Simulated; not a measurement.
**The hydrogen on a lattice site H_O in Ga2O3 (R-3c) at charge +1**

How does the lattice of Ga2O3 (R-3c) respond to H_O at charge +1, and which states lie at the filling edge? The model is a cell of 80 host atoms with 1 O taken out and 1 H put in.

Method: plane-wave PAW DFT, PBEsol; relaxation and single points of a defect supercell at fixed charge in a uniform background.

## (1) The structure

The cell holds 80 atoms: 32 Ga, 47 O and 1 H. Its edges and angles: a = 10.665 Å, b = 10.665 Å, c = 10.665 Å, α = 55.9°, β = 55.9°, γ = 55.9°. It derives from Ga2O3 (space group R-3c). Nearest the centre at fractional (0.625, 0.276, 0.474): H48 at 0.00 Å, Ga1 at 1.93 Å, Ga42 at 1.93 Å, Ga53 at 2.08 Å, Ga54 at 2.08 Å, O80 at 2.62 Å, O19 at 2.62 Å, O15 at 2.72 Å. The cell carries charge +1.

Coordinates:

```xyz
80
Lattice="5.0010 2.8873 8.9658 -5.0010 2.8873 8.9658 0.0000 -5.7747 8.9658" Properties=species:S:1:pos:R:3 pbc="T T T"
Ga    0.0000    0.0000   11.5084
Ga    0.0000    0.0000    8.6647
Ga    0.0000    0.0000    1.9403
Ga    0.0000    0.0000    4.7840
O     0.7571    1.5760    5.6036
O     0.9863   -1.4437    5.6036
O    -1.7434   -0.1323    5.6036
O    -0.7571   -1.5760    7.8451
O     1.7434    0.1323    7.8451
O    -0.9863    1.4437    7.8451
Ga    0.0000   -2.8873   15.9913
Ga    0.0000   -2.8873   13.1476
Ga    0.0000   -2.8873    6.4232
Ga    0.0000   -2.8873    9.2670
O     0.7571   -1.3114   10.0866
O     0.9863   -4.3310   10.0866
O    -1.7434   -3.0197   10.0866
O    -0.7571   -4.4633   12.3280
O     1.7434   -2.7550   12.3280
O    -0.9863   -1.4437   12.3280
Ga   -2.5005    1.4437   15.9913
Ga   -2.5005    1.4437   13.1476
Ga   -2.5005    1.4437    6.4232
Ga   -2.5005    1.4437    9.2670
O    -1.7434    3.0197   10.0866
O    -1.5142    0.0000   10.0866
O    -4.2439    1.3114   10.0866
O    -3.2576   -0.1323   12.3280
O    -0.7571    1.5760   12.3280
O    -3.4868    2.8873   12.3280
Ga   -2.5005   -1.4437   20.4742
Ga   -2.5005   -1.4437   17.6305
Ga   -2.5005   -1.4437   10.9061
Ga   -2.5005   -1.4437   13.7499
O    -1.7434    0.1323   14.5695
O    -1.5142   -2.8873   14.5695
O    -4.2439   -1.5760   14.5695
O    -3.2576   -3.0197   16.8109
O    -0.7571   -1.3114   16.8109
O    -3.4868    0.0000   16.8109
Ga    2.5005    1.4437   15.9913
Ga    2.5005    1.4437   13.1476
Ga    2.5005    1.4437    6.4232
Ga    2.5005    1.4437    9.2670
O     3.2576    3.0197   10.0866
O     3.4868    0.0000   10.0866
O     0.7571    1.3114   10.0866
H     1.7434   -0.1323   12.3280
O     4.2439    1.5760   12.3280
O     1.5142    2.8873   12.3280
Ga    2.5005   -1.4437   20.4742
Ga    2.5005   -1.4437   17.6305
Ga    2.5005   -1.4437   10.9061
Ga    2.5005   -1.4437   13.7499
O     3.2576    0.1323   14.5695
O     3.4868   -2.8873   14.5695
O     0.7571   -1.5760   14.5695
O     1.7434   -3.0197   16.8109
O     4.2439   -1.3114   16.8109
O     1.5142    0.0000   16.8109
Ga    0.0000    2.8873   20.4742
Ga    0.0000    2.8873   17.6305
Ga    0.0000    2.8873   10.9061
Ga    0.0000    2.8873   13.7499
O     0.7571    4.4633   14.5695
O     0.9863    1.4437   14.5695
O    -1.7434    2.7550   14.5695
O    -0.7571    1.3114   16.8109
O     1.7434    3.0197   16.8109
O    -0.9863    4.3310   16.8109
Ga    0.0000    0.0000   24.9572
Ga    0.0000    0.0000   22.1134
Ga    0.0000    0.0000   15.3891
Ga    0.0000    0.0000   18.2328
O     0.7571    1.5760   19.0524
O     0.9863   -1.4437   19.0524
O    -1.7434   -0.1323   19.0524
O    -0.7571   -1.5760   21.2938
O     1.7434    0.1323   21.2938
O    -0.9863    1.4437   21.2938
```

Known beforehand: the electronic dielectric constant, (4.48, 4.48, 4.34), and the static one, (13.08, 13.08, 18.82), from a response run on this crystal (DFPT, PBEsol) at that run's own cell.

The cell's shortest repeat is 10.0 Å.

## (2) Relaxation, PBEsol

Each atom starts 0.05 Å or so off its site in a random direction: a symmetric start keeps its symmetry, and would miss off-centre moves and Jahn–Teller distortions. Forces are taken at one point at (¼, ¼, ¼). The cell holds 1 electron fewer than the neutral one, with a uniform background that keeps it neutral on the whole.

File qp1.relax/input.yaml:

```yaml
crystal:
  lattice:
    - [2.50051634, 1.4436738, 4.48291352]
    - [-2.50051634, 1.4436738, 4.48291352]
    - [0.0, -2.88734754, 4.48291354]
  atoms:
    - { symbol: Ga, position: [0.85572467, 0.85572467, 0.85572467] }
    - { symbol: Ga, position: [0.64427533, 0.64427533, 0.64427533] }
    - { symbol: Ga, position: [0.14427533, 0.14427533, 0.14427533] }
    - { symbol: Ga, position: [0.35572467, 0.35572467, 0.35572467] }
    - { symbol: O, position: [0.75, 0.4472156, 0.0527844] }
    - { symbol: O, position: [0.4472156, 0.0527844, 0.75] }
    - { symbol: O, position: [0.0527844, 0.75, 0.4472156] }
    - { symbol: O, position: [0.25, 0.5527844, 0.9472156] }
    - { symbol: O, position: [0.9472156, 0.25, 0.5527844] }
    - { symbol: O, position: [0.5527844, 0.9472156, 0.25] }
  supercell: [2, 2, 2]
  defects: [{ substitution: { at: 47, symbol: H } }]
total_charge: 1
basis:
  ecutwfc: 420
  xc_grid: 2
hamiltonian:
  xc: pbesol
  pseudopotentials: { kind: paw, paw: { folder: soft_1 }, xc_functional: pbe }
kpoints:
  mp_grid: { grid: [1, 1, 1], shift: [0.25, 0.25, 0.25] }
scf:
  occupations: { method: fixed }
  max_iter: 100
output:
  forces: true
  charged_corrections:
    epsilon: [4.48, 4.48, 4.34]
    static_epsilon: [13.08, 13.08, 18.82]
relax:
  f_tol: 0.02
  max_steps: 80
  random_displacement: { amplitude: 0.05, seed: 7354 }
checkpoint:
  write: "../qp1.relax.run"
  compress: false
  write_wavefunctions: true
  write_every: 100000
```

Started as:

```sh
dft run input.yaml --threads 4 --pin off --max-ram 15073MiB --backend cpu --events-out ev --progress --plain --runs-dir out
```

Numbers of over 12 decimals in the logs are rounded to 6 here.

What it wrote:

```text
[... repeated set-up lines and file paths are left out, and long positions are rounded to six places ...]
Engine: dft, aarch64-unknown-linux-gnu
Pseudopotentials: kind: paw
Pseudopotential: Ga, paw, valence charge 13, recommended cutoff 420 eV (normal), soft_1/Ga.paw
Pseudopotential: O, paw, valence charge 6, recommended cutoff 420 eV (normal), soft_1/O.paw
Pseudopotential: H, paw, valence charge 1, recommended cutoff 420 eV (normal), soft_1/H.paw
Functional definition: PBEsol
  exchange = pbesol_x
  correlation = pbesol_c
Crystal: 80 atoms, lattice volume = 776.784 Å³
Basis set: ecut = 420 eV, 15215 PW (Γ), exchange–correlation on 144×144×144 points (8 copies of the dense FFT grid, shifted against one another)
Bands: 429, of which v1, the nominal top of the filled ones, is band 349 counted from 1 (348 counted from 0)
Symmetry: 1 space group operations
k-points: 1
Non-local potential: Ga, projectors of the file, l = 0: 2, l = 1: 2, l = 2: 3, l = 3: 1
Non-local potential: O, projectors of the file, l = 0: 2, l = 1: 2, l = 2: 1
Non-local potential: H, projectors of the file, l = 0: 2, l = 1: 1
PAW form: soft (Blöchl's): semilocal exchange-correlation on the pseudo side does not see the compensation charge
PAW frozen core: Ga, regenerated for the run's functional, and the local potential with it (the file was generated under x = pbe(κ = 0.804, μ = 0.219515), c = pbe(β = 0.066725))
PAW frozen core: O, regenerated for the run's functional, and the local potential with it (the file was generated under x = pbe(κ = 0.804, μ = 0.219515), c = pbe(β = 0.066725))
PAW one-centre angular grid: Ga, 590 points (default); XC on 64 Gauss nodes
PAW one-centre angular grid: O, 110 points (default); XC on 64 Gauss nodes
PAW one-centre angular grid: H, 110 points (default); XC on 64 Gauss nodes
Initial density: superposition of atomic densities (chi_scale 0.1, normalization cell, long waves kept (reshape's long-wave potential 0.37 eV rms))
Initial wavefunctions: pseudopotential atomic-orbital guess
Functional: x = pbesol(κ = 0.804, μ = 0.123457), c = pbesol(β = 0.046)
SCF iter   1: F=—  HF=-146215.337350 eV  |F-HF|=—  |Δ(HF+E_count)|=         —  Δρ=1.25e-1  dr2=5.08e1  ethr=3.10e-3  ⟨swp⟩=4.0  Hψ=1173  notcnv=0  defer=76
preconditioner: auto → Resta (q_TF=auto, 2.680 Å⁻¹)  ε∞=4.4  [insulator: Δε(μ)=2.999 eV  Ē_g=18.953 eV  n_scr=276 (ndim 8)  ℏωp=35.2 eV  f_vac=0.000  ε∞_Penn≈4.4]
SCF iter   2: F=—  HF=-146201.541178 eV  |F-HF|=—  |Δ(HF+E_count)|=    1.38e1  Δρ=5.66e-2  dr2=1.13e1  ethr=3.10e-3  ⟨swp⟩=2.0  Hψ=772  notcnv=0  defer=76
SCF iter   3: F=—  HF=-146196.834622 eV  |F-HF|=—  |Δ(HF+E_count)|=    4.71e0  Δρ=1.55e-2  dr2=1.27e0  ethr=1.62e-3  ⟨swp⟩=2.0  Hψ=659  notcnv=0  defer=77
SCF iter   4: F=—  HF=-146196.075898 eV  |F-HF|=—  |Δ(HF+E_count)|=   7.59e-1  Δρ=4.56e-3  dr2=1.36e-1  ethr=1.82e-4  ⟨swp⟩=2.0  Hψ=657  notcnv=0  defer=78
SCF iter   5: F=—  HF=-146196.181059 eV  |F-HF|=—  |Δ(HF+E_count)|=   1.05e-1  Δρ=2.85e-3  dr2=4.30e-2  ethr=1.94e-5  ⟨swp⟩=2.0  Hψ=703  notcnv=0  defer=78
SCF iter   6: F=—  HF=-146196.186034 eV  |F-HF|=—  |Δ(HF+E_count)|=   4.98e-3  Δρ=4.89e-4  dr2=1.63e-3  ethr=6.16e-6  ⟨swp⟩=2.0  Hψ=770  notcnv=0  defer=78
SCF iter   7: F=—  HF=-146196.186701 eV  |F-HF|=—  |Δ(HF+E_count)|=   6.66e-4  Δρ=3.53e-4  dr2=7.70e-4  ethr=2.33e-7  ⟨swp⟩=2.0  Hψ=704  notcnv=0  defer=78
SCF iter   8: F=—  HF=-146196.186553 eV  |F-HF|=—  |Δ(HF+E_count)|=   1.47e-4  Δρ=9.26e-5  dr2=5.93e-5  ethr=1.10e-7  ⟨swp⟩=2.0  Hψ=702  notcnv=0  defer=76
SCF iter   9: F=-146196.186569 eV  HF=-146196.186569 eV  |F-HF|=1.82e-7  |Δ(HF+E_count)|=   1.62e-5  Δρ=2.47e-5  dr2=4.45e-6  ethr=1.43e-9  ⟨swp⟩=4.0  Hψ=1355  notcnv=0
SCF 1 converged in 9 iterations: F = -146196.186569 eV  dr2 = 4.45e-6
  greatest PAW one-centre occupation: 0.998 electrons in one spin orbital (limit 2), on the Ga atom at site 1 (counted from 0), in its partial waves of l = 2
relax step   1: F+E_penalty+E_count = -146196.18656913 eV  Δ(F+E_penalty+E_count) = +0.000e0 eV  max|allowed force component| = 1.677e0 eV/Å  Δτ_max = 0.0000 Å  (9 SCF iters, dr2 threshold 1.00e-5 eV, accepted)
[... the SCF cycles and remarks between the steps are left out from here to the last step ...]
relax step   2: F+E_penalty+E_count = -146197.93757380 eV  Δ(F+E_penalty+E_count) = -1.751e0 eV  max|allowed force component| = 9.275e-1 eV/Å  Δτ_max = 0.1357 Å  (6 SCF iters, dr2 threshold 1.00e-4 eV, accepted)
relax step   3: F+E_penalty+E_count = -146198.42852955 eV  Δ(F+E_penalty+E_count) = -4.910e-1 eV  max|allowed force component| = 3.672e-1 eV/Å  Δτ_max = 0.1078 Å  (6 SCF iters, dr2 threshold 5.38e-5 eV, accepted)
relax step   4: F+E_penalty+E_count = -146198.53394405 eV  Δ(F+E_penalty+E_count) = -1.054e-1 eV  max|allowed force component| = 5.910e-2 eV/Å  Δτ_max = 0.0477 Å  (6 SCF iters, dr2 threshold 2.11e-5 eV, accepted)
SCF iter   1: F=—  HF=-146198.538254 eV  |F-HF|=—  |Δ(HF+E_count)|=         —  Δρ=1.39e-3  dr2=4.87e-3  ethr=8.89e-6  ⟨swp⟩=5.0  Hψ=983  notcnv=0  defer=78
SCF iter   2: F=—  HF=-146198.536887 eV  |F-HF|=—  |Δ(HF+E_count)|=   1.37e-3  Δρ=6.85e-4  dr2=1.17e-3  ethr=6.98e-7  ⟨swp⟩=2.0  Hψ=765  notcnv=0  defer=78
SCF iter   3: F=—  HF=-146198.536679 eV  |F-HF|=—  |Δ(HF+E_count)|=   2.09e-4  Δρ=1.06e-4  dr2=7.38e-5  ethr=1.68e-7  ⟨swp⟩=2.0  Hψ=657  notcnv=0  defer=78
SCF iter   4: F=—  HF=-146198.535903 eV  |F-HF|=—  |Δ(HF+E_count)|=   7.76e-4  Δρ=4.38e-5  dr2=1.35e-5  ethr=1.06e-8  ⟨swp⟩=2.0  Hψ=701  notcnv=0  defer=76
SCF iter   5: F=—  HF=-146198.535904 eV  |F-HF|=—  |Δ(HF+E_count)|=   1.20e-6  Δρ=1.98e-5  dr2=2.66e-6  ethr=1.93e-9  ⟨swp⟩=2.0  Hψ=673  notcnv=0  defer=76
SCF iter   6: F=—  HF=-146198.535904 eV  |F-HF|=—  |Δ(HF+E_count)|=   6.41e-8  Δρ=5.46e-6  dr2=2.57e-7  ethr=3.81e-10  ⟨swp⟩=2.0  Hψ=701  notcnv=0  defer=76
SCF iter   7: F=-146198.535904 eV  HF=-146198.535904 eV  |F-HF|=4.57e-9  |Δ(HF+E_count)|=   2.58e-8  Δρ=1.54e-6  dr2=2.16e-8  ethr=1.43e-11  ⟨swp⟩=3.0  Hψ=1131  notcnv=0
SCF 5 converged in 7 iterations: F = -146198.535904 eV  dr2 = 2.16e-8
relax step   5: F+E_penalty+E_count = -146198.53590384 eV  Δ(F+E_penalty+E_count) = -1.960e-3 eV  max|allowed force component| = 1.805e-2 eV/Å  Δτ_max = 0.0094 Å  (7 SCF iters, accepted)
NSCF: frozen V_eff on 1 k-points
the band table was solved once a step of the walk had ended and its energy, with any forces and stress, was formed, with the checks that follow a solve (1627 applications of the Hamiltonian). They found nothing against the state; [...]
SCF converged after 7 iterations
Free energy (F): -146198.535904 eV
Harris-Foulkes:  -146198.535904 eV  (|F-HF|=4.57e-9)
Internal energy: -146198.535904 eV  (E = F + TS)
E sigma→0 (E₀):  -146198.535904 eV
Fermi energy:    8.749891 eV
--- Per-component energies (eV) ---
  E_band       = -137.950576
  E_kinetic    = 11530.433964
  E_local      = -51590.632628  (includes V_loc(G=0)·N_el)
  E_nonlocal   = -266.397838
  E_hartree    = 30918.599952
  E_xc         = -5294.391484
  E_vxc        = -6020.640942  (∫ρ·V_xc dr)
  E_paw        = -70171.358242  (= ΣΔE_a)
  E_vpaw       = -15627.939872  (= ΣTr[D̂ρ^β])
  E_aug_tail   = 0.029743  (compensation charges beyond the density's cutoff)
  E_ewald      = -61354.093235
  E_core_change = 29.273864  (= ΣΔE_core)
  E_smearing   = -0.000000  (= −TS)
  E_closure    = 0.000000  (closes the sum)
  E_deformation_potential = 18.449773  (in the stress; not in F)
  Σ components = -146198.535904   (vs F -146198.535904, Δ=0.00e0)
--- Forces (eV/Å), atoms counted from 1 ---
  atom   1  Ga    -0.00596200    -0.00189530     0.00929114
  atom   2  Ga    -0.00476152     0.00417810    -0.01065126
  [... 12 atoms left out ...]
  atom  15  O      0.00510161    -0.00202533     0.00588658
  [... 3 atoms left out ...]
  atom  19  O      0.00145508     0.00674678    -0.00170443
  [... 22 atoms left out ...]
  atom  42  Ga     0.00161382    -0.01517989    -0.00667577
  [... 5 atoms left out ...]
  atom  48  H      0.00190357     0.00890301     0.00652037
  [... 4 atoms left out ...]
  atom  53  Ga    -0.00641714     0.00482534     0.00029752
  atom  54  Ga    -0.00065677    -0.00120750     0.00429434
  atom  55  O      0.00266371    -0.00622015    -0.00160317
  [... 1 atom left out ...]
  atom  57  O      0.00352410     0.00093294    -0.00597684
  [... 22 atoms left out ...]
  atom  80  O      0.00539562    -0.00521527     0.00239495
  max |Σ_I F_I| component: 1.13e-5 eV/Å
--- Charged-cell corrections in eV (Makov–Payne, q = +1.000 e, ε = [13.080, 13.080, 18.820]) ---
  F (periodic)     = -146198.535904  (uncorrected; the corrections below are reported, never added to it)
  E_corr1          = +0.153049  (monopole, q²α_M/2ε̄L, of the cell on which ε is isotropic)
  F Makov-Payne    = -146198.382854  (F + E_corr1; no measured alignment; for a localised charge, not one spread in a band: unchecked)
  no potential alignment in this run, which stands beside a crystal: run the host's input off dft write-host-input, and read the two finished runs by dft place-levels (neither reads a slab, a wire or a sheet, whose cell leaves a vacuum)
--- Band table (eV) ---
  k-point 0: bands = ["-9.9552", "-9.4978", "-9.1986", "-9.1629", [... 421 left out ...] "20.5043", "20.5725", "20.5904", "20.6199"]
--- Relaxed structure (5 steps of the walk, 5 accepted, 0 SCFs on fresh bases) ---
  F+E_penalty+E_count = -146198.53590384 eV   max|allowed force component| = 1.805e-2 eV/Å
  atoms:
    - { symbol: Ga, position: [0.424193, 0.430330, 0.423980] }
    - { symbol: Ga, position: [0.321946, 0.321385, 0.320800] }
    [... 12 atoms left out ...]
    - { symbol: O, position: [0.379720, 0.222472, 0.526529] }
    [... 3 atoms left out ...]
    - { symbol: O, position: [0.479354, 0.127055, 0.768111] }
    [... 22 atoms left out ...]
    - { symbol: Ga, position: [0.827319, 0.326001, 0.319422] }
    [... 5 atoms left out ...]
    - { symbol: H, position: [0.625418, 0.301282, 0.448721] }
    [... 4 atoms left out ...]
    - { symbol: Ga, position: [0.568488, 0.059157, 0.579941] }
    - { symbol: Ga, position: [0.682816, 0.169982, 0.690630] }
    - { symbol: O, position: [0.871560, 0.223458, 0.527376] }
    [... 1 atom left out ...]
    - { symbol: O, position: [0.530023, 0.371893, 0.717655] }
    [... 22 atoms left out ...]
    - { symbol: O, position: [0.771884, 0.981928, 0.622709] }
```

Elapsed: 1.9 min, on 4 threads of Arm Neoverse V1, shared host; peak memory 2.2 GiB; 6.9 min of CPU time.

Relaxation path:

```
step  energy less that of the first step (eV)  largest force component (eV/Å)
   1                                   0.0000                          1.6765
   2                                  -1.7510                          0.9275
   3                                  -2.2420                          0.3672
   4                                  -2.3474                          0.0591
   5                                  -2.3493                          0.0181
```

The atoms that moved most (Å, from the sites as typed, ahead of the random displacement, the mean shift of all atoms taken out):

```
atom      dx      dy      dz  length
 H48  -0.127   0.217  -0.001   0.251
Ga53   0.042  -0.093  -0.084   0.132
Ga54   0.059  -0.082   0.083   0.131
 O80  -0.069   0.024   0.008   0.074
 O19   0.014   0.070  -0.010   0.072
 O46  -0.046  -0.007   0.054   0.071
 O57   0.029   0.036  -0.054   0.071
Ga42   0.002   0.042   0.051   0.066
```

The largest force component ends at 0.0181 eV/Å, within the tolerance of 0.02 eV/Å. The energy fell by 2.35 eV, counted from the randomly displaced start.

Neighbours of H48 at the end:

```
atom  distance (Å)
 Ga1         1.867
Ga42         1.873
Ga53         2.398
Ga54         2.398
 O47         2.693
 O66         2.696
 O15         2.741
 O55         2.744
 O19         2.773
 O80         2.773
 O29         2.804
```

[end of part 1 of 2]

[Logs are printed without paths, hosts, clocks, repeated set-up lines and the standing remarks that a program may print on its own settings, such as how far it seeks lower states.]

[Hosts, paths, dates, database ids (printed as entryN), source tags and the programs' standing remarks are cut or masked in the printed files.]

[A defect's name tells the site on which it was built; relaxed atoms can leave that site.]

[For some hosts the program warned that the k-mesh of the response run may be too coarse for force constants and the static dielectric constant; such warnings are not shown here.]
